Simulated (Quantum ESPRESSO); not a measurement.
# λ and ρ(T) of Zn (P6_3/mmc) from pw.x, ph.x and EPW, part 5 of 6

How strongly do phonons scatter the electrons of Zn (P6_3/mmc), and how dense must the meshes be?

Quantum ESPRESSO 7.5; DFT PBE, scalar-relativistic, plane waves, PseudoDojo 0.4.1 norm-conserving pseudopotentials.

So far, coupling constant λ: step 8 (coupling and Tc: fine k 16×16×8, q 8×8×4, width 0.15 eV, window 0.61 eV) 1.18; step 12 (coupling and Tc: fine k 26×26×12, q 13×13×6, width 0.1 eV, window 0.41 eV) 0.798. Also resistivity at 300 K (μΩ cm): step 9 (resistivity: fine k 20×20×8, q 10×10×4, adaptive width …) 6.59; step 11 (fine q mesh 13×13×6, fine mesh 26×26×12) 9.23.

### 13. Resistivity: fine k 32×32×14, q 16×16×7, adaptive width, window 0.32 eV

At these temperatures only states within a few k_B T of the Fermi level carry current, so the mesh must be dense; it is refined.

The input, bte-3.in:

```
--
 &inputepw
    prefix='x',
    outdir='./tmp',
    dvscf_dir='./save',
    elph=.true.,
    etf_mem=1,
    nbndsub=18,
    bands_skipped='exclude_bands = 1-8',
    use_ws=.true.,
    vme='wannier',
    asr_typ='crystal',
    nk1=9,
    nk2=9,
    nk3=6,
    nq1=3,
    nq2=3,
    nq3=2,
    amass(1)=65.38,
    epwwrite=.false.,
    epwread=.true.,
    wannierize=.false.,
    nkf1=32,
    nkf2=32,
    nkf3=14,
    nqf1=16,
    nqf2=16,
    nqf3=7,
    mp_mesh_k=.true.,
    scattering=.true.,
    iterative_bte=.true.,
    epmatkqread=.false.,
    assume_metal=.true.,
    int_mob=.false.,
    carrier=.false.,
    ngaussw=-99,
    mob_maxiter=200,
    broyden_beta=0.7,
    fsthick=0.32,
    degaussw=0.0,
    nstemp=6,
    temps=150 200 273 300 400 500,
    restart=.false.,
    selecqread=.false.,
 /
```

Command:

```sh
> OMP_NUM_THREADS=1 mpirun -n 8 epw.x -nk 8 -in bte-3.in > bte-3.out
```

The log of the run:

```text
[the first part of the log is left out]
     =============================================================================================
     Start solving iterative Boltzmann Transport Equation
     =============================================================================================
     Iteration number:         1
     =============================================================================================
       Temp     Fermi        DOS        Population SR                 Conductivity
        [K]      [eV]    [states/Ry] [carriers per cell]               [Ohm.cm]^-1
     =============================================================================================
      150.000  14.4691   0.12612E+02  -0.96034E-14    0.387942E+06    0.863023E-02    0.000000E+00
                                      -0.71054E-14    0.863023E-02    0.387942E+06    0.000000E+00
                                       0.00000E+00    0.000000E+00    0.000000E+00    0.306948E+06
      200.000  14.4705   0.16124E+02   0.91593E-15    0.270704E+06    0.602213E-02    0.000000E+00
                                       0.00000E+00    0.602213E-02    0.270704E+06    0.000000E+00
                                       0.00000E+00    0.000000E+00    0.000000E+00    0.193197E+06
      273.000  14.4726   0.72910E+01  -0.69389E-15    0.181182E+06    0.403060E-02    0.000000E+00
                                       0.17764E-14    0.403060E-02    0.181182E+06    0.000000E+00
                                       0.00000E+00    0.000000E+00    0.000000E+00    0.119682E+06
      300.000  14.4733   0.47696E+01  -0.37748E-14    0.160352E+06    0.356721E-02    0.000000E+00
                                       0.26645E-14    0.356721E-02    0.160352E+06    0.000000E+00
                                       0.00000E+00    0.000000E+00    0.000000E+00    0.104404E+06
      400.000  14.4759   0.14747E+01   0.80491E-15    0.110925E+06    0.246765E-02    0.000000E+00
                                      -0.44409E-15    0.246765E-02    0.110925E+06    0.000000E+00
                                       0.00000E+00    0.000000E+00    0.000000E+00    0.707520E+05
      500.000  14.4782   0.35541E+01  -0.16098E-14    0.838452E+05    0.186523E-02    0.000000E+00
                                      -0.24980E-15    0.186523E-02    0.838452E+05    0.000000E+00
                                       0.00000E+00    0.000000E+00    0.000000E+00    0.536031E+05
                                                      0.387942E+06    Max error
     [...]
     Iteration number:        40
     =============================================================================================
       Temp     Fermi        DOS        Population SR                 Conductivity
        [K]      [eV]    [states/Ry] [carriers per cell]               [Ohm.cm]^-1
     =============================================================================================
      150.000  14.4691   0.12612E+02   0.45519E-14    0.410408E+06    0.913000E-02    0.000000E+00
                                       0.17764E-14    0.913000E-02    0.410408E+06    0.000000E+00
                                       0.00000E+00    0.000000E+00    0.000000E+00    0.315973E+06
      200.000  14.4705   0.16124E+02  -0.14988E-14    0.286732E+06    0.637868E-02    0.000000E+00
                                      -0.11102E-15    0.637868E-02    0.286732E+06    0.000000E+00
                                       0.00000E+00    0.000000E+00    0.000000E+00    0.198967E+06
      273.000  14.4726   0.72910E+01  -0.42188E-14    0.192557E+06    0.428366E-02    0.000000E+00
                                       0.00000E+00    0.428366E-02    0.192557E+06    0.000000E+00
                                       0.00000E+00    0.000000E+00    0.000000E+00    0.123424E+06
      300.000  14.4733   0.47696E+01   0.66613E-15    0.170507E+06    0.379313E-02    0.000000E+00
                                       0.00000E+00    0.379313E-02    0.170507E+06    0.000000E+00
                                       0.00000E+00    0.000000E+00    0.000000E+00    0.107731E+06
      400.000  14.4759   0.14747E+01  -0.15543E-14    0.118121E+06    0.262773E-02    0.000000E+00
                                      -0.44409E-15    0.262773E-02    0.118121E+06    0.000000E+00
                                       0.00000E+00    0.000000E+00    0.000000E+00    0.731356E+05
      500.000  14.4782   0.35541E+01   0.27757E-15    0.893666E+05    0.198806E-02    0.000000E+00
                                      -0.44409E-15    0.198806E-02    0.893666E+05    0.000000E+00
                                       0.00000E+00    0.000000E+00    0.000000E+00    0.554732E+05
                                                      0.882093E-06    Max error
```

Elapsed: 5 min, on 8 MPI ranks of Arm Neoverse V2, shared host.

This step gave:

```
iterations           : 40
resistivity at 300 K : 7.004 μΩ cm
```

Resistivity, by row:

| T (K) | rho_xx (μΩ cm) | rho_yy | rho_zz | relaxation-time approximation, mean of the axes (μΩ cm) |
| --- | --- | --- | --- | --- |
| 150 | 2.437 | 2.437 | 3.165 | 3.006 |
| 200 | 3.488 | 3.488 | 5.026 | 4.448 |
| 273 | 5.193 | 5.193 | 8.102 | 6.82 |
| 300 | 5.865 | 5.865 | 9.282 | 7.74 |
| 400 | 8.466 | 8.466 | 13.67 | 11.24 |
| 500 | 11.19 | 11.19 | 18.03 | 14.83 |

ρ(300 K) = 7.00 μΩ cm, mean of the axes, against 9.23 before (-24 %); the relaxation-time start gave 7.74. The largest adaptive width printed is 0.73 eV, against a window of 0.32 eV outside which no state is counted.

### 14. Coupling and Tc: fine k 26×26×12, q 13×13×6, width 0.05 eV, window 0.3 eV

The sum is repeated with other delta width and window to test it.

The input, a2f-3.in:

```
--
 &inputepw
    prefix='x',
    outdir='./tmp',
    dvscf_dir='./save',
    elph=.true.,
    etf_mem=1,
    nbndsub=18,
    bands_skipped='exclude_bands = 1-8',
    use_ws=.true.,
    vme='wannier',
    asr_typ='crystal',
    nk1=9,
    nk2=9,
    nk3=6,
    nq1=3,
    nq2=3,
    nq3=2,
    amass(1)=65.38,
    epwwrite=.false.,
    epwread=.true.,
    wannierize=.false.,
    nkf1=26,
    nkf2=26,
    nkf3=12,
    nqf1=13,
    nqf2=13,
    nqf3=6,
    mp_mesh_k=.true.,
    ephwrite=.true.,
    eliashberg=.true.,
    liso=.true.,
    limag=.true.,
    tc_linear=.true.,
    tc_linear_solver='lapack',
    fsthick=0.3,
    degaussw=0.05,
    degaussq=0.5,
    nqstep=500,
    muc=0.13,
    wscut=0.3,
    nsiter=500,
    nstemp=7,
    temps=0.5 1.0 2.0 4.0 8.0 16.0 32.0,
 /
```

Command:

```sh
> OMP_NUM_THREADS=1 mpirun -n 8 epw.x -nk 8 -in a2f-3.in > a2f-3.out
```

The log of the run:

```text
[the first part of the log is left out]
            Electron smearing (eV) =    0.500000000000000D-01
                 Fermi window (eV) =    0.300000000000000D+00
     Finish writing .ephmat files
     ===================================================================
     Memory usage:  VmHWM =       126Mb
                   VmPeak =       603Mb
     ===================================================================
     Finish writing dos file x.dos
     Finish writing phdos files x.phdos and x.phdos_proj
     ===================================================================
     Solve isotropic Eliashberg equations
     ===================================================================
     Finish reading freq file
                  Fermi level (eV) =     1.4446223270E+01
     DOS(states/spin/eV/Unit Cell) =     3.2845898421E-01
            Electron smearing (eV) =     5.0000000000E-02
                 Fermi window (eV) =     3.0000000000E-01
     Nr irreducible k-points within the Fermi shell =        56 out of       490
           2 bands within the Fermi window
     Finish reading egnv file
     Max nr of q-points =       204
     Finish reading ikmap files
     Start reading .ephmat files
     Finish reading .ephmat files
     a2f file is not found to estimate initial gap: calculating a2f files
     Finish reading a2f file
     Electron-phonon coupling strength =    0.7291352
     Estimated Tc using McMillan expression =   2.4127 K for muc =   0.1300
     Estimated Tc using Allen-Dynes modified McMillan expression =   2.5091 K
     Estimated Tc using SISSO machine learning model =   2.3655 K
     Estimated w_log =   6.9558 meV
     Estimated BCS superconducting gap using McMillan Tc =   0.3659 meV
     WARNING WARNING WARNING
     The code may crash since tempsmax =   32.000 K is larger than McMillan Tc =     2.413 K
     Start: Solving (isotropic) linearized Eliashberg equation with solver = lapack
     For the first Temp.    0.50  K
       Total number of frequency points nsiw(     1) =   1108
       Cutoff frequency wscut =     0.3001
     Superconducting transition temp. Tc is the one which has Max. eigenvalue close to 1
      -----------------------------------------------------------------
             Temp.       Max.         nsiw     wscut    Nr. of iters
             (K)       eigenvalue    (itemp)   (eV)      to Converge
      -----------------------------------------------------------------
             0.50      2.0300827     1108      0.3001        1
             1.00      1.6306741      554      0.3002        1
             2.00      1.2378528      277      0.3005        1
             4.00      0.8558555      139      0.3021        1
             8.00      0.4992830       69      0.3010        1
            16.00      0.2253827       35      0.3075        1
            32.00      0.0759402       17      0.3032        1
      -----------------------------------------------------------------
     Finish: Solving (isotropic) linearized Eliashberg equation
```

Wall time 3.1 min (8 MPI ranks).

Numbers from this step:

- coupling constant λ: 0.7291
- log mean phonon energy ħω_log: 6.956 meV
- density of states at the Fermi level: 0.3285 states/eV a spin and cell

The a2F has structure finer than the step of the table below, so its rows give means over 1 meV, whole bins alone (the curve runs from 0.064 to 31.7 meV). Peaks (meV: height): 4.1: 0.403, 11.0: 0.128, 13.6: 0.160, 18.2: 0.132, 20.4: 0.185, 26.1: 0.236.

A2F against phonon energy; means over each step:

| phonon energy (meV) | a2F |
| --- | --- |
| 1 | 4.9e-4 |
| 2 | 0.0107 |
| 3 | 0.0867 |
| 4 | 0.350 |
| 5 | 0.281 |
| 6 | 0.245 |
| 7 | 0.190 |
| 8 | 0.167 |
| 9 | 0.0790 |
| 10 | 0.0656 |
| 11 | 0.115 |
| 12 | 0.0480 |
| 13 | 0.0791 |
| 14 | 0.115 |
| 15 | 0.0461 |
| 16 | 0.0390 |
| 17 | 0.0375 |
| 18 | 0.112 |
| 19 | 0.0685 |
| 20 | 0.135 |
| 21 | 0.142 |
| 22 | 0.0653 |
| 23 | 0.0186 |
| 24 | 0.0555 |
| 25 | 0.157 |
| 26 | 0.217 |
| 27 | 0.137 |
| 28 | 0.0933 |
| 29 | 0.0214 |
| 30 | 4.1e-4 |
| 31 | 0 |

λ = 0.729 and ħω_log = 6.96 meV, against 0.798 and 6.61 with fine k 26×26×12, q 13×13×6, width 0.1 eV (-9 % in λ). The eigenvalue passes 1 near 3.1 K.

### 15. Coupling and Tc: fine k 32×32×14, q 16×16×7, width 0.1 eV, window 0.41 eV

The sum is repeated with other meshes, delta width and window to test it.

a2f-4.in, as its differences from a2f-3.in of step 14:

```diff
@@ -22,8 +22,8 @@
     wannierize=.false.,
-    nkf1=26,
-    nkf2=26,
-    nkf3=12,
-    nqf1=13,
-    nqf2=13,
-    nqf3=6,
+    nkf1=32,
+    nkf2=32,
+    nkf3=14,
+    nqf1=16,
+    nqf2=16,
+    nqf3=7,
     mp_mesh_k=.true.,
@@ -35,4 +35,4 @@
     tc_linear_solver='lapack',
-    fsthick=0.3,
-    degaussw=0.05,
+    fsthick=0.41,
+    degaussw=0.1,
     degaussq=0.5,
```

Command:

```sh
> OMP_NUM_THREADS=1 mpirun -n 8 epw.x -nk 8 -in a2f-4.in > a2f-4.out
```

The log of the run:

```text
[the first part of the log is left out]
            Electron smearing (eV) =    0.100000000000000D+00
                 Fermi window (eV) =    0.410000000000000D+00
     Finish writing .ephmat files
     ===================================================================
     Memory usage:  VmHWM =       128Mb
                   VmPeak =       604Mb
     ===================================================================
     Finish writing dos file x.dos
     Finish writing phdos files x.phdos and x.phdos_proj
     ===================================================================
     Solve isotropic Eliashberg equations
     ===================================================================
     Finish reading freq file
                  Fermi level (eV) =     1.4473022358E+01
     DOS(states/spin/eV/Unit Cell) =     3.1304102462E-01
            Electron smearing (eV) =     1.0000000000E-01
                 Fermi window (eV) =     4.1000000000E-01
     Nr irreducible k-points within the Fermi shell =       138 out of       816
           2 bands within the Fermi window
     Finish reading egnv file
     Max nr of q-points =       366
     Finish reading ikmap files
     Start reading .ephmat files
     Finish reading .ephmat files
     a2f file is not found to estimate initial gap: calculating a2f files
     Finish reading a2f file
     Electron-phonon coupling strength =    1.0095721
     Estimated Tc using McMillan expression =   4.5923 K for muc =   0.1300
     Estimated Tc using Allen-Dynes modified McMillan expression =   4.9032 K
     Estimated Tc using SISSO machine learning model =   4.9897 K
     Estimated w_log =   6.5120 meV
     Estimated BCS superconducting gap using McMillan Tc =   0.6965 meV
     WARNING WARNING WARNING
     The code may crash since tempsmax =   32.000 K is larger than McMillan Tc =     4.592 K
     Start: Solving (isotropic) linearized Eliashberg equation with solver = lapack
     For the first Temp.    0.50  K
       Total number of frequency points nsiw(     1) =   1108
       Cutoff frequency wscut =     0.3001
     Superconducting transition temp. Tc is the one which has Max. eigenvalue close to 1
      -----------------------------------------------------------------
             Temp.       Max.         nsiw     wscut    Nr. of iters
             (K)       eigenvalue    (itemp)   (eV)      to Converge
      -----------------------------------------------------------------
             0.50      2.9868398     1108      0.3001        1
             1.00      2.3986579      554      0.3002        1
             2.00      1.8192771      277      0.3005        1
             4.00      1.2541823      139      0.3021        1
             8.00      0.7242689       69      0.3010        1
            16.00      0.3163205       35      0.3075        1
            32.00      0.1009882       17      0.3032        1
      -----------------------------------------------------------------
     Finish: Solving (isotropic) linearized Eliashberg equation
```

Run time: 5.5 min. Hardware: 8 MPI ranks; 44 min of CPU time.

Numbers from this step:

```
coupling constant λ                  : 1.010
log mean phonon energy ħω_log        : 6.512 meV
density of states at the Fermi level : 0.3130 states/eV a spin and cell
Fermi level on the fine mesh         : 14.47 eV
```

The a2F has structure finer than the step of the table below, so its rows give means over 1 meV, whole bins alone (the curve runs from 0.064 to 31.9 meV). Peaks (meV: height): 4.4: 0.552, 19.3: 0.143, 21.1: 0.178, 25.7: 0.281.

Table of a2F by phonon energy; means over each step:

| phonon energy (meV) | a2F |
| --- | --- |
| 1 | 0.00216 |
| 2 | 0.0147 |
| 3 | 0.146 |
| 4 | 0.479 |
| 5 | 0.475 |
| 6 | 0.350 |
| 7 | 0.236 |
| 8 | 0.174 |
| 9 | 0.160 |
| 10 | 0.100 |
| 11 | 0.102 |
| 12 | 0.0974 |
| 13 | 0.0855 |
| 14 | 0.0458 |
| 15 | 0.0625 |
| 16 | 0.0711 |
| 17 | 0.0912 |
| 18 | 0.0765 |
| 19 | 0.114 |
| 20 | 0.0738 |
| 21 | 0.146 |
| 22 | 0.0930 |
| 23 | 0.0668 |
| 24 | 0.120 |
| 25 | 0.187 |
| 26 | 0.254 |
| 27 | 0.162 |
| 28 | 0.0909 |
| 29 | 0.0208 |
| 30 | 5.9e-4 |
| 31 | 0 |

Tc lies where the eigenvalue is 1; mu* = 0.13. Eigenvalue against temperature:

| T (K) | largest eigenvalue of the linearised gap equation |
| --- | --- |
| 0.5 | 2.987 |
| 1 | 2.399 |
| 2 | 1.819 |
| 4 | 1.254 |
| 8 | 0.7243 |
| 16 | 0.3163 |
| 32 | 0.101 |

λ = 1.01 and ħω_log = 6.51 meV, against 0.729 and 6.96 with fine k 26×26×12, q 13×13×6, width 0.05 eV (+38 % in λ). The eigenvalue passes 1 near 5.6 K.

(Continued in part 6 of 6.)

[The logs of pw.x and epw.x are selected lines.]

[Logs are printed without paths, hosts, clocks, repeated set-up lines and the standing remarks that a program may print on its own settings, such as how far it seeks lower states.]

[Hosts, paths, dates, database ids (printed as entryN), source tags and the programs' standing remarks are cut or masked in the printed files.]
